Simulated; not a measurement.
# MgCdTe2: doping and the phonons, part 2 of 3

Wanted: phonon shifts of MgCdTe2 against carrier density. The cell was relaxed beforehand at this level; its volume lies 2.3 % under that of the starting entry.

DFT PBEsol, scalar-relativistic, plane waves, PAW.

So far. Step 2 (Tight relaxation): Little changed from the start: no atom moved by 0.005 Å and no cell edge by 0.1 %. The relaxed cell has a = 4.576, c = 22.338 Å (conventional setting).

### Step 4. Phonons, charge -0.4 e/cell

The force constants come from the linear response of the density to a displacement.

Input file input.yaml:

```yaml
crystal:
  lattice:
    - [2.2879483551, 1.320947764, 7.4459174526]
    - [-2.2879483551, 1.320947764, 7.4459174526]
    - [0.0, -2.6418950321, 7.4459175405]
  atoms:
    - { symbol: Mg, position: [0.4992490688, 0.4992490688, 0.4992490688] }
    - { symbol: Cd, position: [0.0003763707, 0.0003763707, 0.0003763707] }
    - { symbol: Te, position: [0.1261787882, 0.1261787882, 0.1261787882] }
    - { symbol: Te, position: [0.6241947723, 0.6241947723, 0.6241947723] }
total_charge: -0.4
kpoints:
  mp_grid: { grid: [9, 9, 9] }
hamiltonian:
  xc: pbesol
scf:
  occupations: { method: fermi_dirac, width: 0.1 }
  n_extra_bands: 10
output:
  eigenvalues: true
phonons:
  method: dfpt
```

The run is started by

```sh
dft run input.yaml --threads 4 --pin off --max-ram 8192MiB --backend cpu --events-out ev --progress --plain --runs-dir out
```

Numbers of over 12 decimals in the logs are rounded to 6 here.

Log:

```text
[...]
Crystal: 4 atoms, lattice volume = 135.021 Å³
Basis set: ecut = 420 eV, 2683 PW (Γ), exchange–correlation on 108×108×108 points (8 copies of the dense FFT grid, shifted against one another)
Bands: 42, of which v1, the nominal top of the filled ones, is band 31 counted from 1 (30 counted from 0)
Symmetry: 6 space group operations
k-points: 205 of 729 (irreducible under 2 space group operations, time reversal used)
[...]
SCF iter   1: F=—  HF=-23898.653708 eV  |F-HF|=—  |Δ(HF+E_count)|=         —  Δρ=2.63e-2  dr2=1.02e0  ethr=1.77e-3  ⟨swp⟩=10.3  Hψ=42931  notcnv=0  defer=53
[...]
SCF iter  13: F=-23898.273096 eV  HF=-23898.273096 eV  |F-HF|=0.00e0  |Δ(HF+E_count)|=  3.64e-12  Δρ=3.04e-8  dr2=1.36e-12  ethr=1.00e-12  ⟨swp⟩=12.7  Hψ=42056  notcnv=0
SCF 1 converged in 13 iterations: F = -23898.273096 eV  dr2 = 1.36e-12
[...]
DFPT response loops at Γ: preconditioner auto → Kerker (q_TF=auto, 2.399 Å⁻¹) (partly filled bands, converged f_vac=0.119); β = 1.00, the filter's whole step (`scf.mixing.beta` (0.50) is not read by the response loops under this deck's `scf.mixing.preconditioner`; to damp them name `kerker` or `kerker_dos`, under which they read `scf.mixing.beta`, and type it under 1.00, their step now; both keys bind the ground state too); Broyden in place of MSR1
SCF converged after 13 iterations
Free energy (F): -23898.273096 eV
[...]
Internal energy: -23898.225580 eV  (E = F + TS)
E sigma→0 (E₀):  -23898.249338 eV
Entropy (-TS):   -0.047515 eV (-11.879 meV/atom)
Fermi energy:    8.418247 eV
[...]
--- Band table (eV; the first three rows and the last of 205) ---
  k-point 0: bands = [... 27 lower, 4.9851, 5.7808, 5.9168, 5.9168, 7.1278, 8.2804, 10.7302, 10.7302, ... 7 higher]
  k-point 1: bands = [... 27 lower, 4.9065, 5.1124, 5.6851, 5.7592, 7.8622, 8.7685, 10.4586, 10.6478, ... 7 higher]
  k-point 2: bands = [... 27 lower, 4.0256, 4.7275, 5.3631, 5.4059, 8.7014, 9.2383, 10.1048, 10.8070, ... 7 higher]
  k-point 204: bands = [... 27 lower, 4.7050, 4.9468, 5.3479, 5.6829, 8.6115, 9.0797, 10.2868, 10.8546, ... 7 higher]
--- Phonons (Γ-DFPT): 8 representative perturbations + reference, on 205 of 729 k-points (Σ response iterations 30) ---
  k mesh reduced under 2 symmetry operations, with k and −k counted as one. Each operation leaves every solved perturbation unchanged. A smaller set is not used because it would not reduce the number of displacements times k-points to solve
  ASR residual: 2.475e-5 → 0.000e0 eV/Å²; symmetrization residual: 2.937e-5 eV/Å²
  ASR residual per site (eV/Å²): 5.49e-6 1.23e-6 2.48e-5 1.48e-5
  Γ frequencies (cm⁻¹): 0.00 0.00 0.00 20.79 20.79 99.34 137.71 140.77 140.77 230.68 234.46 234.46
  non-analytic LO–TO correction: not included (Born effective charges unavailable; polar crystals: no LO–TO splitting at Γ)
```

Elapsed: 4.1 min, on 4 threads of AMD EPYC 9R14 (Zen 4), shared host; peak memory 3.3 GiB.

This step gave:

```
point group : 3m
```

### Step 5. Self-consistent run, charge -0.16 e/cell

input.yaml, as its differences from that of step 4:

```diff
@@ -10,3 +10,3 @@
     - { symbol: Te, position: [0.6241947723, 0.6241947723, 0.6241947723] }
-total_charge: -0.4
+total_charge: -0.16
 kpoints:
@@ -19,4 +19,5 @@
 output:
+  forces: true
+  stress: true
   eigenvalues: true
-phonons:
-  method: dfpt
+  populations: true
```

Log:

```text
[...]
Crystal: 4 atoms, lattice volume = 135.021 Å³
Basis set: ecut = 420 eV, 2683 PW (Γ), FFT grids on a1−a3, a2−a3, a3, exchange–correlation on 64×64×108 points (8 copies of the dense FFT grid, shifted against one another)
Bands: 42, of which v1, the nominal top of the filled ones, is band 31 counted from 1 (30 counted from 0)
Symmetry: 6 space group operations
[...]
k-point 2: bands = [... 27 lower, 4.0315, 4.7952, 5.3858, 5.4018, 8.7205, 9.3303, 10.1587, 10.8827, ... 7 higher]
  k-point 84: bands = [... 27 lower, 4.7703, 5.0188, 5.3461, 5.6708, 8.6136, 9.1810, 10.3404, 10.9239, ... 7 higher]
--- Löwdin populations: 4 sites ---
  site symbol       q [e]
     0     Mg      8.7044
     1     Cd     18.9249
     2     Te     17.1271
     3     Te     17.0059
  spilling = 0.006397 (of n_electrons = 62.160000)
[key lines of the parts left out:]
SCF converged after 8 iterations
Free energy (F): -23900.273800 eV
Fermi energy:    8.215818 eV
P = ⅓ Tr σ = 0.5076 GPa (5.076 kbar)
```

The job ended after 7.5 s (4 threads; peak memory 0.74 GiB; 29 s of CPU time).

### Step 6. Phonons, charge -0.16 e/cell

input.yaml, as its differences from that of step 5:

```diff
@@ -19,5 +19,4 @@
 output:
-  forces: true
-  stress: true
   eigenvalues: true
-  populations: true
+phonons:
+  method: dfpt
```

Log:

```text
[...]
Crystal: 4 atoms, lattice volume = 135.021 Å³
Basis set: ecut = 420 eV, 2683 PW (Γ), exchange–correlation on 108×108×108 points (8 copies of the dense FFT grid, shifted against one another)
Bands: 42, of which v1, the nominal top of the filled ones, is band 31 counted from 1 (30 counted from 0)
Symmetry: 6 space group operations
k-points: 205 of 729 (irreducible under 2 space group operations, time reversal used)
[...]
k-point 1: bands = [... 27 lower, 4.9722, 5.1149, 5.7062, 5.7533, 7.8872, 8.8475, 10.5111, 10.7238, ... 7 higher]
  k-point 2: bands = [... 27 lower, 4.0314, 4.7952, 5.3858, 5.4017, 8.7205, 9.3303, 10.1587, 10.8827, ... 7 higher]
  k-point 204: bands = [... 27 lower, 4.7703, 5.0188, 5.3461, 5.6708, 8.6136, 9.1810, 10.3404, 10.9239, ... 7 higher]
[...]
ASR residual: 4.538e-5 → 0.000e0 eV/Å²; symmetrization residual: 2.809e-5 eV/Å²
  ASR residual per site (eV/Å²): 4.54e-5 2.00e-5 2.11e-5 2.20e-5
[...]
[key lines of the parts left out:]
SCF converged after 11 iterations
Free energy (F): -23900.273800 eV
Fermi energy:    8.215787 eV
```

Run time: 4 min. Hardware: 4 threads; peak memory 3.3 GiB; 15 min of CPU time.

### Step 7. Self-consistent run, charge -0.04 e/cell

input.yaml, as its differences from that of step 6:

```diff
@@ -10,3 +10,3 @@
     - { symbol: Te, position: [0.6241947723, 0.6241947723, 0.6241947723] }
-total_charge: -0.16
+total_charge: -0.04
 kpoints:
@@ -19,4 +19,5 @@
 output:
+  forces: true
+  stress: true
   eigenvalues: true
-phonons:
-  method: dfpt
+  populations: true
```

Log:

```text
[...]
Crystal: 4 atoms, lattice volume = 135.021 Å³
Basis set: ecut = 420 eV, 2683 PW (Γ), FFT grids on a1−a3, a2−a3, a3, exchange–correlation on 64×64×108 points (8 copies of the dense FFT grid, shifted against one another)
Bands: 42, of which v1, the nominal top of the filled ones, is band 31 counted from 1 (30 counted from 0)
Symmetry: 6 space group operations
[...]
k-point 2: bands = [... 27 lower, 4.0246, 4.8400, 5.3811, 5.3909, 8.7132, 9.3875, 10.1823, 10.9208, ... 7 higher]
  k-point 84: bands = [... 27 lower, 4.8136, 5.0704, 5.3269, 5.6411, 8.5910, 9.2499, 10.3614, 10.9609, ... 7 higher]
--- Löwdin populations: 4 sites ---
  site symbol       q [e]
     0     Mg      8.6909
     1     Cd     18.8818
     2     Te     17.1105
     3     Te     16.9849
  spilling = 0.005993 (of n_electrons = 62.040000)
[key lines of the parts left out:]
SCF converged after 8 iterations
Free energy (F): -23901.243385 eV
Fermi energy:    7.874767 eV
P = ⅓ Tr σ = 0.1624 GPa (1.624 kbar)
```

The job ended after 7.3 s (4 threads; peak memory 0.74 GiB).

### Step 8. Phonons, charge -0.04 e/cell

input.yaml, as its differences from that of step 7:

```diff
@@ -19,5 +19,4 @@
 output:
-  forces: true
-  stress: true
   eigenvalues: true
-  populations: true
+phonons:
+  method: dfpt
```

Log:

```text
[...]
Crystal: 4 atoms, lattice volume = 135.021 Å³
Basis set: ecut = 420 eV, 2683 PW (Γ), exchange–correlation on 108×108×108 points (8 copies of the dense FFT grid, shifted against one another)
Bands: 42, of which v1, the nominal top of the filled ones, is band 31 counted from 1 (30 counted from 0)
Symmetry: 6 space group operations
k-points: 205 of 729 (irreducible under 2 space group operations, time reversal used)
[...]
k-point 1: bands = [... 27 lower, 5.0164, 5.1003, 5.7105, 5.7309, 7.8837, 8.8957, 10.5280, 10.7694, ... 7 higher]
  k-point 2: bands = [... 27 lower, 4.0246, 4.8399, 5.3812, 5.3909, 8.7132, 9.3873, 10.1822, 10.9207, ... 7 higher]
  k-point 204: bands = [... 27 lower, 4.8134, 5.0703, 5.3269, 5.6412, 8.5910, 9.2497, 10.3614, 10.9608, ... 7 higher]
[...]
ASR residual: 5.097e-5 → 0.000e0 eV/Å²; symmetrization residual: 2.693e-5 eV/Å²
  ASR residual per site (eV/Å²): 5.54e-6 2.49e-6 4.25e-5 5.10e-5
[...]
[key lines of the parts left out:]
SCF converged after 12 iterations
Free energy (F): -23901.243385 eV
Fermi energy:    7.874777 eV
```

Wall time 3.9 min (4 threads); peak memory 3.3 GiB.

### Step 9. Self-consistent run, charge 0 e/cell

input.yaml, as its differences from that of step 8:

```diff
@@ -10,3 +10,2 @@
     - { symbol: Te, position: [0.6241947723, 0.6241947723, 0.6241947723] }
-total_charge: -0.04
 kpoints:
@@ -19,4 +18,5 @@
 output:
+  forces: true
+  stress: true
   eigenvalues: true
-phonons:
-  method: dfpt
+  populations: true
```

Log:

```text
[...]
Crystal: 4 atoms, lattice volume = 135.021 Å³
Basis set: ecut = 420 eV, 2683 PW (Γ), FFT grids on a1−a3, a2−a3, a3, exchange–correlation on 64×64×108 points (8 copies of the dense FFT grid, shifted against one another)
Bands: 41, of which v1, the nominal top of the filled ones, is band 31 counted from 1 (30 counted from 0)
Symmetry: 6 space group operations
[...]
k-point 2: bands = [... 27 lower, 4.0249, 4.8557, 5.3715, 5.3916, 8.7073, 9.4083, 10.1897, 10.9333, ... 6 higher]
  k-point 84: bands = [... 27 lower, 4.8290, 5.0897, 5.3175, 5.6270, 8.5783, 9.2761, 10.3672, 10.9734, ... 6 higher]
--- Löwdin populations: 4 sites ---
  site symbol       q [e]
     0     Mg      8.6859
     1     Cd     18.8648
     2     Te     17.1038
     3     Te     16.9772
  spilling = 0.005939 (of n_electrons = 62.000000)
[key lines of the parts left out:]
SCF converged after 7 iterations
Free energy (F): -23901.549143 eV
Fermi energy:    6.673706 eV
P = ⅓ Tr σ = -0.0004 GPa (-0.004 kbar)
```

Run time: 6.5 s. Hardware: 4 threads; peak memory 0.74 GiB.

At this level the gap is 1.28 eV on the k-mesh of the self-consistent run, which can miss the band edges.

### Step 10. Phonons, charge 0 e/cell

input.yaml, as its differences from that of step 9:

```diff
@@ -18,5 +18,4 @@
 output:
-  forces: true
-  stress: true
   eigenvalues: true
-  populations: true
+phonons:
+  method: dfpt
```

Log:

```text
[...]
Crystal: 4 atoms, lattice volume = 135.021 Å³
Basis set: ecut = 420 eV, 2683 PW (Γ), exchange–correlation on 108×108×108 points (8 copies of the dense FFT grid, shifted against one another)
Bands: 41, of which v1, the nominal top of the filled ones, is band 31 counted from 1 (30 counted from 0)
Symmetry: 6 space group operations
k-points: 205 of 729 (irreducible under 2 space group operations, time reversal used)
[...]
k-point 1: bands = [... 27 lower, 5.0322, 5.0934, 5.7108, 5.7201, 7.8791, 8.9131, 10.5309, 10.7866, ... 6 higher]
  k-point 2: bands = [... 27 lower, 4.0249, 4.8556, 5.3715, 5.3916, 8.7073, 9.4082, 10.1897, 10.9332, ... 6 higher]
  k-point 204: bands = [... 27 lower, 4.8290, 5.0896, 5.3175, 5.6270, 8.5783, 9.2760, 10.3672, 10.9733, ... 6 higher]
[...]
ASR residual: 4.932e-5 → 0.000e0 eV/Å²; symmetrization residual: 3.510e-5 eV/Å²
  ASR residual per site (eV/Å²): 4.93e-5 1.18e-5 1.56e-5 2.42e-5
[...]
[key lines of the parts left out:]
SCF converged after 11 iterations
Free energy (F): -23901.549143 eV
Fermi energy:    6.673661 eV
```

Wall time 3.8 min (4 threads); peak memory 3.3 GiB; 14 min of CPU time.

### Step 11. Ground state, charge 0.04 e/cell

input.yaml, as its differences from that of step 10:

```diff
@@ -10,2 +10,3 @@
     - { symbol: Te, position: [0.6241947723, 0.6241947723, 0.6241947723] }
+total_charge: 0.04
 kpoints:
@@ -18,4 +19,5 @@
 output:
+  forces: true
+  stress: true
   eigenvalues: true
-phonons:
-  method: dfpt
+  populations: true
```

Log:

```text
[...]
Crystal: 4 atoms, lattice volume = 135.021 Å³
Basis set: ecut = 420 eV, 2683 PW (Γ), FFT grids on a1−a3, a2−a3, a3, exchange–correlation on 64×64×108 points (8 copies of the dense FFT grid, shifted against one another)
Bands: 41, of which v1, the nominal top of the filled ones, is band 31 counted from 1 (30 counted from 0)
Symmetry: 6 space group operations
[...]
k-point 2: bands = [... 27 lower, 4.0237, 4.8622, 5.3562, 5.3860, 8.6987, 9.4237, 10.1945, 10.9404, ... 6 higher]
  k-point 84: bands = [... 27 lower, 4.8362, 5.0999, 5.3028, 5.6066, 8.5654, 9.2952, 10.3697, 10.9812, ... 6 higher]
--- Löwdin populations: 4 sites ---
  site symbol       q [e]
     0     Mg      8.6844
     1     Cd     18.8625
     2     Te     17.0922
     3     Te     16.9561
  spilling = 0.005889 (of n_electrons = 61.960000)
[key lines of the parts left out:]
SCF converged after 7 iterations
Free energy (F): -23901.790397 eV
Fermi energy:    5.916124 eV
P = ⅓ Tr σ = -0.0061 GPa (-0.061 kbar)
```

The job ended after 6.7 s (4 threads; peak memory 0.74 GiB).

### Step 12. Phonons, charge 0.04 e/cell

input.yaml, as its differences from that of step 11:

```diff
@@ -19,5 +19,4 @@
 output:
-  forces: true
-  stress: true
   eigenvalues: true
-  populations: true
+phonons:
+  method: dfpt
```

Log:

```text
[...]
Crystal: 4 atoms, lattice volume = 135.021 Å³
Basis set: ecut = 420 eV, 2683 PW (Γ), exchange–correlation on 108×108×108 points (8 copies of the dense FFT grid, shifted against one another)
Bands: 41, of which v1, the nominal top of the filled ones, is band 31 counted from 1 (30 counted from 0)
Symmetry: 6 space group operations
k-points: 205 of 729 (irreducible under 2 space group operations, time reversal used)
[...]
k-point 1: bands = [... 27 lower, 5.0390, 5.0820, 5.7030, 5.7044, 7.8711, 8.9257, 10.5317, 10.7996, ... 6 higher]
  k-point 2: bands = [... 27 lower, 4.0236, 4.8622, 5.3561, 5.3859, 8.6986, 9.4236, 10.1944, 10.9402, ... 6 higher]
  k-point 204: bands = [... 27 lower, 4.8361, 5.0998, 5.3027, 5.6066, 8.5653, 9.2951, 10.3696, 10.9811, ... 6 higher]
[...]
ASR residual: 3.904e-5 → 0.000e0 eV/Å²; symmetrization residual: 3.271e-5 eV/Å²
  ASR residual per site (eV/Å²): 3.26e-5 1.74e-5 1.90e-5 3.90e-5
[...]
[key lines of the parts left out:]
SCF converged after 11 iterations
Free energy (F): -23901.790397 eV
Fermi energy:    5.916082 eV
```

The job ended after 3.8 min (4 threads; peak memory 3.3 GiB).

### Step 13. Self-consistent run, charge 0.16 e/cell

input.yaml, as its differences from that of step 12:

```diff
@@ -10,3 +10,3 @@
     - { symbol: Te, position: [0.6241947723, 0.6241947723, 0.6241947723] }
-total_charge: 0.04
+total_charge: 0.16
 kpoints:
@@ -19,4 +19,5 @@
 output:
+  forces: true
+  stress: true
   eigenvalues: true
-phonons:
-  method: dfpt
+  populations: true
```

Log:

```text
[...]
Crystal: 4 atoms, lattice volume = 135.021 Å³
Basis set: ecut = 420 eV, 2683 PW (Γ), FFT grids on a1−a3, a2−a3, a3, exchange–correlation on 64×64×108 points (8 copies of the dense FFT grid, shifted against one another)
Bands: 41, of which v1, the nominal top of the filled ones, is band 31 counted from 1 (30 counted from 0)
Symmetry: 6 space group operations
[...]
k-point 2: bands = [... 27 lower, 4.0308, 4.8687, 5.3240, 5.3683, 8.6811, 9.4612, 10.2101, 10.9594, ... 6 higher]
  k-point 84: bands = [... 27 lower, 4.8457, 5.1148, 5.2710, 5.5618, 8.5393, 9.3395, 10.3786, 11.0017, ... 6 higher]
--- Löwdin populations: 4 sites ---
  site symbol       q [e]
     0     Mg      8.6798
     1     Cd     18.8557
     2     Te     17.0522
     3     Te     16.8973
  spilling = 0.005743 (of n_electrons = 61.840000)
[key lines of the parts left out:]
SCF converged after 7 iterations
Free energy (F): -23902.485283 eV
Fermi energy:    5.699389 eV
P = ⅓ Tr σ = -0.0113 GPa (-0.113 kbar)
```

Elapsed: 6.9 s, on 4 threads; peak memory 0.73 GiB.

(Part 2 of 3 ends here.)

[Launcher and loader lines and one remark on files are left out of these logs.]

[Logs are printed without paths, hosts, clocks, repeated set-up lines and the standing remarks that a program may print on its own settings, such as how far it seeks lower states.]

[Hosts, paths, dates, database ids (printed as entryN), source tags and the programs' standing remarks are cut or masked in the printed files.]
